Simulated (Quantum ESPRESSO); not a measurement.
# CaF2 (Fluorite): what a setting does to the phonons, part 2 of 4

Wanted: convergence of the phonon frequencies of CaF2 (Fluorite).

Quantum ESPRESSO 7.5; DFT LDA, scalar-relativistic, plane waves, PseudoDojo norm-conserving pseudopotentials.

So far. Step 2 (A probe with smearing): A gap of 6.9 eV opens on this mesh, so the crystal is taken as an insulator; the start stands at -6.7 GPa. Step 4 (Self-consistent run for the response): The cell stands at -0.009 GPa, close enough for phonons. The relaxed cell has a = 5.320 Å (conventional setting).

**5. Linear response at Γ**

At q = 0 one unit cell holds all displacements; symmetry groups them into irreducible representations that are solved one by one. The response to a field gives ε∞ and the Born charges, which polar modes need.

Input file ph.in:

```
phonons
 &inputph
    prefix='x',
    outdir='./tmp',
    fildyn='g.dyn',
    tr2_ph=1.0d-18,
    epsil=.true.,
 /
0.000000000000 0.000000000000 0.000000000000
```

Launch:

```console
$ OMP_NUM_THREADS=1 mpirun -n 4 ph.x -nk 4 -in ph.in > ph.out
```

The program printed:

```text
[banners, grids, parts of the stress and lines that vanish by symmetry left out]
[banner, memory and clock lines left out]
Program PHONON v.7.5

     ./tmp/x.save/

     IMPORTANT: XC functional enforced from input :
     Exchange-correlation= PW
                           (   1   4   0   0   0   0   0)
     Any further DFT definition will be discarded
     Please, verify this is what you really want

     G-vector sticks info

     Reading collected, re-writing distributed wavefunctions in ./tmp/

     Number and degeneracy of irreps per q-point
       N         xq(1)         xq(2)         xq(3)   N irreps
       1   0.000000000   0.000000000   0.000000000       3
        3   3   3

     Calculation of q =    0.0000000   0.0000000   0.0000000

     phonons

     bravais-lattice index     =            2
     lattice parameter (alat)  =      10.0542  a.u.
     unit-cell volume          =     254.0837 (a.u.)^3
     number of atoms/cell      =            3
     number of atomic types    =            2
     kinetic-energy cut-off    =      92.0000  Ry
     charge density cut-off    =     368.0000  Ry
     convergence threshold     =      1.0E-18
     beta                      =       0.7000
     number of iterations used =            4
     Exchange-correlation= PW
                           (   1   4   0   0   0   0   0)

     celldm(1)=   10.05415  celldm(2)=    0.00000  celldm(3)=    0.00000
     celldm(4)=    0.00000  celldm(5)=    0.00000  celldm(6)=    0.00000

     crystal axes: (cart. coord. in units of alat)
               a(1) = ( -0.5000  0.0000  0.5000 )
               a(2) = (  0.0000  0.5000  0.5000 )
               a(3) = ( -0.5000  0.5000  0.0000 )

     reciprocal axes: (cart. coord. in units 2 pi/alat)
               b(1) = ( -1.0000 -1.0000  1.0000 )
               b(2) = (  1.0000  1.0000  1.0000 )
               b(3) = ( -1.0000  1.0000 -1.0000 )

     Atoms inside the unit cell:

     Cartesian axes

     site n.  atom      mass           positions (alat units)
        1  Ca     40.0780   tau(    1) = (    0.00000    0.00000    0.00000  )
        2  F      18.9984   tau(    2) = (   -0.75000    0.75000    0.75000  )
        3  F      18.9984   tau(    3) = (   -0.25000    0.25000    0.25000  )

     Computing dynamical matrix for
                    q = (   0.0000000   0.0000000   0.0000000 )

     49 Sym.Ops. (with q -> -q+G )

     G cutoff =  942.2784  (  30395 G-vectors)     FFT grid: ( 45, 45, 45)
     number of k points=    29
                       cart. coord. in units 2pi/alat
        k(    1) = (   0.0000000   0.0000000   0.0000000), wk =   0.0039062
        k(    2) = (  -0.1250000   0.1250000  -0.1250000), wk =   0.0312500
        k(    3) = (  -0.2500000   0.2500000  -0.2500000), wk =   0.0312500
        [... further k-points left out ...]

     PseudoPot. # 1 for Ca read from file:
     ./pseudo/Ca.upf
     Pseudo is Norm-conserving + core correction, Zval = 10.0
     Using radial grid of 1724 points,  6 beta functions with:
                l(1) =   0
                l(2) =   0
                l(3) =   1
                l(4) =   1
                l(5) =   2
                l(6) =   2

     PseudoPot. # 2 for F  read from file:
     ./pseudo/F.upf
     Pseudo is Norm-conserving + core correction, Zval =  7.0
     Using radial grid of  824 points,  5 beta functions with:
                l(1) =   0
                l(2) =   0
                l(3) =   1
                l(4) =   1
                l(5) =   2

     Mode symmetry, O_h (m-3m)  point group:

     Electric field:
     Dielectric constant
     Born effective charges as d Force / d E

     Atomic displacements:
     There are    3 irreducible representations

     Representation     1      3 modes -  To be done

     Representation     2      3 modes -  To be done

     Representation     3      3 modes -  To be done

     Alpha used in Ewald sum =   2.8000

     Electric Fields Calculation

      iter #   1   av.it.:   6.1
      thresh= 1.000E-02 alpha_mix =  0.700 |ddv_scf|^2 =  1.053E-08

      iter #   2   av.it.:  13.2
      thresh= 1.026E-05 alpha_mix =  0.700 |ddv_scf|^2 =  1.453E-09

      iter #   3   av.it.:  12.8
      thresh= 3.812E-06 alpha_mix =  0.700 |ddv_scf|^2 =  2.122E-11

      iter #   4   av.it.:  13.1
      thresh= 4.607E-07 alpha_mix =  0.700 |ddv_scf|^2 =  4.075E-13

      iter #   5   av.it.:  12.5
      thresh= 6.383E-08 alpha_mix =  0.700 |ddv_scf|^2 =  7.647E-15

      iter #   6   av.it.:  12.9
      thresh= 8.745E-09 alpha_mix =  0.700 |ddv_scf|^2 =  1.587E-17

      iter #   7   av.it.:  12.4
      thresh= 3.984E-10 alpha_mix =  0.700 |ddv_scf|^2 =  7.459E-19

     End of electric fields calculation

          Dielectric constant in cartesian axis

          (       2.364580814       0.000000000      -0.000000000 )
          (       0.000000000       2.364580814       0.000000000 )
          (      -0.000000000       0.000000000       2.364580814 )

          Effective charges (d Force / dE) in cartesian axis without acoustic sum rule applied (asr)

           atom    1  Ca    Mean Z*:        2.38216
      Ex  (        2.38216        0.00000        0.00000 )
      Ey  (       -0.00000        2.38216       -0.00000 )
      Ez  (        0.00000       -0.00000        2.38216 )
           atom    2  F     Mean Z*:       -1.19095
      Ex  (       -1.19095        0.00000        0.00000 )
      Ey  (        0.00000       -1.19095        0.00000 )
      Ez  (        0.00000        0.00000       -1.19095 )
           atom    3  F     Mean Z*:       -1.19095
      Ex  (       -1.19095        0.00000       -0.00000 )
      Ey  (        0.00000       -1.19095       -0.00000 )
      Ez  (       -0.00000        0.00000       -1.19095 )

          Effective charges Sum: Mean:        0.00025
              0.00025        0.00000        0.00000
              0.00000        0.00025       -0.00000
              0.00000       -0.00000        0.00025

          Effective charges (d Force / dE) in cartesian axis with asr applied:
           atom    1  Ca    Mean Z*:        2.38207
      E*x (        2.38207       -0.00000        0.00000 )
      E*y (       -0.00000        2.38207       -0.00000 )
      E*z (        0.00000       -0.00000        2.38207 )
           atom    2  F     Mean Z*:       -1.19104
      E*x (       -1.19104        0.00000        0.00000 )
      E*y (        0.00000       -1.19104        0.00000 )
      E*z (        0.00000        0.00000       -1.19104 )
           atom    3  F     Mean Z*:       -1.19104
      E*x (       -1.19104        0.00000       -0.00000 )
      E*y (        0.00000       -1.19104       -0.00000 )
      E*z (       -0.00000        0.00000       -1.19104 )

     Representation #   1 modes #   1   2   3

     Self-consistent Calculation

      iter #   1   av.it.:   7.9
      thresh= 1.000E-02 alpha_mix =  0.700 |ddv_scf|^2 =  9.053E-07

      iter #   2   av.it.:  13.0
      thresh= 9.515E-05 alpha_mix =  0.700 |ddv_scf|^2 =  5.999E-09

      iter #   3   av.it.:  13.2
      thresh= 7.745E-06 alpha_mix =  0.700 |ddv_scf|^2 =  2.560E-11

      iter #   4   av.it.:  13.3
      thresh= 5.060E-07 alpha_mix =  0.700 |ddv_scf|^2 =  3.073E-13

      iter #   5   av.it.:  12.9
      thresh= 5.544E-08 alpha_mix =  0.700 |ddv_scf|^2 =  2.388E-16

      iter #   6   av.it.:  12.9
      thresh= 1.545E-09 alpha_mix =  0.700 |ddv_scf|^2 =  9.108E-18

      iter #   7   av.it.:  13.4
      thresh= 3.018E-10 alpha_mix =  0.700 |ddv_scf|^2 =  2.920E-20

     End of self-consistent calculation

     Convergence has been achieved

     Representation #   2 modes #   4   5   6

     Self-consistent Calculation

[...]
End of self-consistent calculation

     Convergence has been achieved

     Representation #   3 modes #   7   8   9

     Self-consistent Calculation

      iter #   1   av.it.:   7.3
      thresh= 1.000E-02 alpha_mix =  0.700 |ddv_scf|^2 =  8.707E-07

      iter #   2   av.it.:  12.9
      thresh= 9.331E-05 alpha_mix =  0.700 |ddv_scf|^2 =  1.119E-07

      iter #   3   av.it.:  12.7
      thresh= 3.345E-05 alpha_mix =  0.700 |ddv_scf|^2 =  8.977E-10

      iter #   4   av.it.:  12.6
      thresh= 2.996E-06 alpha_mix =  0.700 |ddv_scf|^2 =  3.577E-12

      iter #   5   av.it.:  12.8
      thresh= 1.891E-07 alpha_mix =  0.700 |ddv_scf|^2 =  1.030E-14

      iter #   6   av.it.:  12.8
      thresh= 1.015E-08 alpha_mix =  0.700 |ddv_scf|^2 =  1.137E-16

      iter #   7   av.it.:  13.4
      thresh= 1.066E-09 alpha_mix =  0.700 |ddv_scf|^2 =  3.108E-19

     End of self-consistent calculation

     Convergence has been achieved

     Number of q in the star =    1
     List of q in the star:
          1   0.000000000   0.000000000   0.000000000

          Dielectric constant in cartesian axis

          (       2.364580814       0.000000000      -0.000000000 )
          (       0.000000000       2.364580814       0.000000000 )
          (      -0.000000000       0.000000000       2.364580814 )

          Effective charges (d Force / dE) in cartesian axis without acoustic sum rule applied (asr)

           atom    1  Ca    Mean Z*:        2.38216
      Ex  (        2.38216        0.00000        0.00000 )
      Ey  (       -0.00000        2.38216       -0.00000 )
      Ez  (        0.00000       -0.00000        2.38216 )
           atom    2  F     Mean Z*:       -1.19095
      Ex  (       -1.19095        0.00000        0.00000 )
      Ey  (        0.00000       -1.19095        0.00000 )
      Ez  (        0.00000        0.00000       -1.19095 )
           atom    3  F     Mean Z*:       -1.19095
      Ex  (       -1.19095        0.00000       -0.00000 )
      Ey  (        0.00000       -1.19095       -0.00000 )
      Ez  (       -0.00000        0.00000       -1.19095 )

          Effective charges Sum: Mean:        0.00025
              0.00025        0.00000        0.00000
              0.00000        0.00025       -0.00000
              0.00000       -0.00000        0.00025

          Effective charges (d Force / dE) in cartesian axis with asr applied:
           atom    1  Ca    Mean Z*:        2.38207
      E*x (        2.38207       -0.00000        0.00000 )
      E*y (       -0.00000        2.38207       -0.00000 )
      E*z (        0.00000       -0.00000        2.38207 )
           atom    2  F     Mean Z*:       -1.19104
      E*x (       -1.19104        0.00000        0.00000 )
      E*y (        0.00000       -1.19104        0.00000 )
      E*z (        0.00000        0.00000       -1.19104 )
           atom    3  F     Mean Z*:       -1.19104
      E*x (       -1.19104        0.00000       -0.00000 )
      E*y (        0.00000       -1.19104       -0.00000 )
      E*z (       -0.00000        0.00000       -1.19104 )

     Diagonalizing the dynamical matrix

     q = (    0.000000000   0.000000000   0.000000000 )

 **************************************************************************
     freq (    1) =      -0.079744 [THz] =      -2.659982 [cm-1]
     freq (    2) =      -0.079744 [THz] =      -2.659982 [cm-1]
     freq (    3) =      -0.079744 [THz] =      -2.659982 [cm-1]
     freq (    4) =       8.358729 [THz] =     278.817186 [cm-1]
     freq (    5) =       8.358729 [THz] =     278.817186 [cm-1]
     freq (    6) =       8.358729 [THz] =     278.817186 [cm-1]
     freq (    7) =      10.180076 [THz] =     339.570799 [cm-1]
     freq (    8) =      10.180076 [THz] =     339.570799 [cm-1]
     freq (    9) =      10.180076 [THz] =     339.570799 [cm-1]
 **************************************************************************

     Mode symmetry, O_h (m-3m)  point group:

     freq (   1-   3) =         -2.7  [cm-1]   --> T_1u G_15  G_4- I
     freq (   4-   6) =        278.8  [cm-1]   --> T_1u G_15  G_4- I
     freq (   7-   9) =        339.6  [cm-1]   --> T_2g G_25' G_5+ R
```

It took 4.4 min on 4 MPI ranks of Arm Neoverse V1, shared host.

Numbers from this step:

```
miss of the charge sum rule                                       : 2.60e-4 e
largest acoustic frequency at the zone centre before the sum rule : -2.66 cm⁻¹
highest optical zone-centre mode (no LO-TO term)                  : 339.6 cm⁻¹
lowest optical zone-centre mode                                   : 278.8 cm⁻¹
mean high-frequency dielectric constant                           : 2.365
largest Born charge in size (third of the trace)                  : 2.382 e
```

Born charge (rows field, columns displacement), before the sum rule (e), principal values of the symmetric part by kind of site:

```
atom  atoms with these values    low  middle   high   mean
 Ca1                        1   2.38    2.38   2.38   2.38
  F2                        2  -1.19   -1.19  -1.19  -1.19
```

In full for Ca1:

```
2.38 0.00 0.00
0.00 2.38 0.00
0.00 0.00 2.38
```

High-frequency dielectric tensor:

```
2.36 0.00 0.00
0.00 2.36 0.00
0.00 0.00 2.36
```

The acoustic modes at Γ come out as far as 2.7 cm⁻¹ from zero, where they should vanish, a small numerical error; the Born charges miss their sum rule by 2.6e-4 e, which is good.

**6. Modes with the sum rule**

A rigid shift of the crystal must cost nothing, but grids and finite bases break this; the acoustic sum rule is imposed before the matrix is diagonalised again. With Born charges the intensities follow, and the static dielectric tensor.

Input file dynmat.in:

```
 &input
    fildyn='g.dyn',
    asr='simple',
    fileig='dynmat.eig',
    lperm=.true.,
 /
```

Launch:

```console
$ dynmat.x -in dynmat.in > dynmat.out
```

The program printed:

```text
[banner, memory and clock lines left out]
Program DYNMAT v.7.5

     Reading Dynamical Matrix from file g.dyn
     ...Force constants read
     ...epsilon and Z* read
     A direction for q was not specified:TO-LO splitting will be absent

     Polarizability (A^3 units)
     multiply by 0.687351 for Clausius-Mossotti correction
         4.088552    0.000000   -0.000000
         0.000000    4.088552    0.000000
        -0.000000    0.000000    4.088552

     IR activities are in (D/A)^2/amu units

# mode   [cm-1]    [THz]      IR
    1     -0.00   -0.0000    0.0000
    2     -0.00   -0.0000    0.0000
    3     -0.00   -0.0000    0.0000
    4    278.83    8.3591    6.7118
    5    278.83    8.3591    6.7118
    6    278.83    8.3591    6.7118
    7    339.59   10.1806    0.0000
    8    339.59   10.1806    0.0000
    9    339.59   10.1806    0.0000

Electronic dielectric permittivity tensor (relative, adimensional)
         2.364581    0.000000   -0.000000
         0.000000    2.364581    0.000000
        -0.000000    0.000000    2.364581

 ... with zone-center polar mode contributions
         7.254810   -0.000000   -0.000000
        -0.000000    7.254810   -0.000000
        -0.000000   -0.000000    7.254810

[end of the log left out, with the tail of the file of modes that dynmat.x writes under the same name]
```

It took 0.46 s on 1 thread.

Numbers from this step:

```
mean static dielectric constant : 7.255
```

Unit eigenvectors of the mass-weighted matrix after the sum rule; no LO-TO term. Modes at Γ, with each element's share of the kinetic energy:

| mode | frequency (cm⁻¹) | symmetry | Ca % | F % |
| --- | --- | --- | --- | --- |
| 1 | 0.0 | acoustic | 51 | 49 |
| 2 | 0.0 | acoustic | 51 | 49 |
| 3 | 0.0 | acoustic | 51 | 49 |
| 4 | 278.8 | T1u | 49 | 51 |
| 5 | 278.8 | T1u | 49 | 51 |
| 6 | 278.8 | T1u | 49 | 51 |
| 7 | 339.6 | T2g | 0 | 100 |
| 8 | 339.6 | T2g | 0 | 100 |
| 9 | 339.6 | T2g | 0 | 100 |

Displacements in mode 4 (278.8 cm⁻¹), the largest set to 1:
```
Ca1  0.34 -0.23  0.95
F2  -0.36  0.25 -1.00
F3  -0.36  0.25 -1.00
```

Displacements in mode 8 (339.6 cm⁻¹), the largest set to 1:
```
Ca1  0.00  0.00  0.00
F2   0.24  0.12  1.00
F3  -0.24 -0.12 -1.00
```

Degenerate modes summed, no LO-TO term. Infrared lines, with heights relative to the strongest:

```
position (cm⁻¹)  lines merged  label  IR intensity, relative
            279             3    T1u                     100
            340             3    T2g                     0.0
```

Static dielectric tensor (ions relaxed, fixed cell):

```
7.25 0.00 0.00
0.00 7.25 0.00
0.00 0.00 7.25
```

The rule moves no optical mode by more than 0.1 cm⁻¹.

**7. Modes along a direction of q (1 0 0)**

A longitudinal polar mode sets up a macroscopic field that stiffens it; the term hangs on the direction from which q goes to zero.

Input file dynmat.in:

```
 &input
    fildyn='g.dyn',
    asr='simple',
    fileig='dynmat.eig',
    q(1)=1.0,
    q(2)=0.0,
    q(3)=0.0,
 /
```

Launch:

```console
$ dynmat.x -in dynmat.in > dynmat.out
```

The program printed:

```text
[banner, memory and clock lines left out]
Program DYNMAT v.7.5

     Reading Dynamical Matrix from file g.dyn
     ...Force constants read
     ...epsilon and Z* read

     Polarizability (A^3 units)
     multiply by 0.687351 for Clausius-Mossotti correction
         4.088552    0.000000   -0.000000
         0.000000    4.088552    0.000000
        -0.000000    0.000000    4.088552

     IR activities are in (D/A)^2/amu units

# mode   [cm-1]    [THz]      IR
    1     -0.00   -0.0000    0.0000
    2     -0.00   -0.0000    0.0000
    3      0.00    0.0000    0.0000
    4    278.83    8.3591    6.7118
    5    278.83    8.3591    6.7118
    6    339.59   10.1806    0.0000
    7    339.59   10.1806    0.0000
    8    339.59   10.1806    0.0000
    9    488.40   14.6419    6.7118

[end of the log left out, with the tail of the file of modes that dynmat.x writes under the same name]
```

It took 0.46 s on 1 thread.

Read from the output:

- highest mode moved by the LO-TO term: 488.4 cm⁻¹

Zone-centre frequencies as printed; negative means imaginary. Modes:

```csv
mode,frequency (cm⁻¹)
1,0
2,0
3,0
4,278.8
5,278.8
6,339.6
7,339.6
8,339.6
9,488.4
```

The field moves one mode, from 279 to 488 cm⁻¹; the others stay.

**8. Self-consistent run for the response, k mesh 4×4×4**

The response is a sum over the zone, so the k mesh is scanned at a fixed cell.

Input file scf.in:

```
 &control
    calculation='scf',
    prefix='x',
    outdir='./tmp',
    pseudo_dir='./pseudo',
    tprnfor=.true.,
    tstress=.true.,
 /
 &system
    ibrav=2,
    celldm(1)=10.054155,
    nat=3,
    ntyp=2,
    ecutwfc=92.0,
    occupations='fixed',
    nbnd=14,
 /
 &electrons
    conv_thr=1.0d-12,
    mixing_beta=0.7,
    electron_maxstep=100,
 /
ATOMIC_SPECIES
 Ca     40.0780  Ca.upf
 F      18.9984  F.upf
ATOMIC_POSITIONS crystal
 Ca     0.000000000   0.000000000   0.000000000
 F      0.750000000   0.750000000   0.750000000
 F      0.250000000   0.250000000   0.250000000
K_POINTS automatic
 4 4 4 0 0 0
```

Launch:

```console
$ OMP_NUM_THREADS=1 mpirun -n 4 pw.x -nk 4 -in scf.in > scf.out
```

The program printed:

```text
[banners, grids, parts of the stress and lines that vanish by symmetry left out]
[banner, memory and clock lines left out]
Program PWSCF v.7.5

[...]
kinetic-energy cutoff     =      92.0000  Ry
     charge density cutoff     =     368.0000  Ry
     scf convergence threshold =      1.0E-12
[...]
Exchange-correlation= SLA  PW   NOGX NOGC
                           (   1   4   0   0   0   0   0)
[...]
48 Sym. Ops., with inversion, found
[...]
number of k points=     8
[...]
End of self-consistent calculation
[...]
highest occupied, lowest unoccupied level (ev):     3.7681   11.1950
!    total energy              =    -176.20588533 Ry
[...]
convergence has been achieved in  13 iterations
[...]
atom    1 type  1   force =    -0.00000000   -0.00000000   -0.00000000
     atom    2 type  2   force =     0.00000000    0.00000000   -0.00000000
     atom    3 type  2   force =    -0.00000000   -0.00000000    0.00000000
     Total force =     0.000000     Total SCF correction =     0.000000
[...]
total   stress  (Ry/bohr**3)                   (kbar)     P=       -0.08
[...]
XML data file, charge density, pseudopotentials, collected wavefunctions
```

The job ended after 4.3 s (4 MPI ranks).

(Part 2 of 4 ends here.)

[Host names and launcher messages were left out of these logs when they were recorded.]

[Logs are printed without paths, hosts, clocks, repeated set-up lines and the standing remarks that a program may print on its own settings, such as how far it seeks lower states.]

[Hosts, paths, dates, database ids (printed as entryN), source tags and the programs' standing remarks are cut or masked in the printed files.]
